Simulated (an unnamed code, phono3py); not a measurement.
```
Heat carried by phonons in KI (Fm-3m)
1.0
     0.00000    3.40874    3.40874
     3.40874    0.00000    3.40874
     3.40874    3.40874    0.00000
K I
1 1
Direct
  0.00000 0.00000 0.00000
  0.50000 0.50000 0.50000
# method: DFT LDA, scalar-relativistic, plane waves, PAW
# program: unnamed code
# settings of one run: cutoff 420 eV, 6×6×6 k-mesh, fixed occupations, third order supercell 3×3×3, pair cutoff 4.971 Å, distances inside cutoff 2, atoms in the supercell 54, q-mesh of the transport sums 15×15×15, isotopes natural, dipole term asked on, 6×6×6 q-mesh
# cost: 6 runs, 40 min in all on 16 threads of Arm Neoverse V2, shared host (the runs of this entry)
# notes: The program’s warnings: rigid motions undeclared and third order batch solves more supercells. A measured thermal conductivity near room temperature is 2.6 W/m/K (arXiv:1611.05714); the calculated 6.86 W/m/K differs by +164 %. The relaxed cell is 10 % smaller in volume than the database cell, which stiffens most phonons and usually raises κ; no run here tested that. Four-phonon, defect and boundary scattering, which are left out, would lower the calculated value; thermal expansion is left out too. The conductivities include the coherence part between close branches; the shares for grains, isotopes, branches and paths are of the relaxation-time populations alone. [rest of the remark cut]
# highest frequency: 146.1 cm⁻¹
# Debye temperature from the second moment: 169 K
# κ at 300 K (relaxation time): 6.228 W/m/K
# κ at 300 K (full solution): 6.859 W/m/K
# mean free path at half of κ: 41.4 nm
# share of κ above the three lowest branches: 0.02
```

[Logs are printed without paths, hosts, clocks, repeated set-up lines and the standing remarks that a program may print on its own settings, such as how far it seeks lower states.]

[Hosts, paths, dates, database ids (printed as entryN), source tags and the programs' standing remarks are cut or masked in the printed files.]

[A step with changed settings may run another functional than the one named; its input shows which.]
